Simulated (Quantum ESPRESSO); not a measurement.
# Calculated records

**NaI (Fm-3m): zone-centre phonons**

Symmetry: Fm-3m, No. 225, cubic system. Conventional cell: a = 6.263 Å, b = 6.263 Å, c = 6.263 Å, α = 90.00°, β = 90.00°, γ = 90.00°. Nearest to Na lie 6 I at 3.13 Å. Nearest to I lie 6 Na at 3.13 Å. Farther neighbours and most contacts between anions are not listed.

```yaml
method: DFT LDA, scalar-relativistic, plane waves, PseudoDojo norm-conserving pseudopotentials
program: Quantum ESPRESSO 7.5
settings_of_one_run: cutoff 88 Ry, 6×6×6 k-mesh, fixed occupations, response threshold 1.00e-18, field response on, q point (0, 0, 0)
notes: Left out of this account: PBE with PseudoDojo NC, since it is gradient-corrected and no frozen-mode check or second program bears its response out; PBEsol with PseudoDojo NC, since it is gradient-corrected and no frozen-mode check or second program bears its response out. What is said of the levels holds for those shown. These are harmonic frequencies at zero temperature: anharmonic shifts and linewidths and thermal expansion are left out. Spin-orbit coupling is left out, which can matter for the heavy elements here.
space_group_after_relaxation: Fm-3m
volume_per_atom: 30.7 Å³
gap_on_the_k_mesh: 3.61 eV
highest_optical_zone_centre_mode_no_lo_to_term: 130.2 cm⁻¹
highest_mode_moved_by_the_lo_to_term: 180.0 cm⁻¹
mean_high_frequency_dielectric_constant: 3.67
largest_born_charge_in_size_third_of_the_trace: 1.18 e
mean_static_dielectric_constant: 7.01
imaginary_optical_modes_at_the_zone_centre_no_q_mesh_in_this_session: none
```

At the LDA level the optical modes of NaI (Fm-3m) at the zone centre (no LO-TO term) lie at 130 cm⁻¹. Along the directions run, the highest mode that the macroscopic field moves lies at 180 cm⁻¹.

Wall times in the study that this comes from, which may hold more runs than are used here (LDA, NaI, 2 atoms, k-mesh 6×6×6), on shared hosts:

| program | run | cutoff | hardware | runs | wall time |
| --- | --- | --- | --- | --- | --- |
| Quantum ESPRESSO's pw.x | SCF | 88 Ry | 4 MPI ranks of Intel Xeon Platinum 8375C at 2.90GHz (Ice Lake) | 2 | 4.2 to 5 s each |
| Quantum ESPRESSO's pw.x | cell relaxation | 106 Ry | 4 MPI ranks of Intel Xeon Platinum 8375C at 2.90GHz (Ice Lake) | 1 | 47 s |
| Quantum ESPRESSO's ph.x | phonons by linear response | 88 Ry | 4 MPI ranks of Intel Xeon Platinum 8375C at 2.90GHz (Ice Lake) | 1 | 76 s |
| Quantum ESPRESSO's dynmat.x | zone-centre modes, IR and Raman | 88 Ry | 1 thread of Intel Xeon Platinum 8375C at 2.90GHz (Ice Lake) | 2 | 0.58 to 0.61 s each |

Each time is that of one step. Some steps read the files of earlier runs, which need not all be listed here.

[Host names and launcher messages were left out of these logs when they were recorded.]

[Logs are printed without paths, hosts, clocks, repeated set-up lines and the standing remarks that a program may print on its own settings, such as how far it seeks lower states.]

[Hosts, paths, dates, database ids (printed as entryN), source tags and the programs' standing remarks are cut or masked in the printed files.]
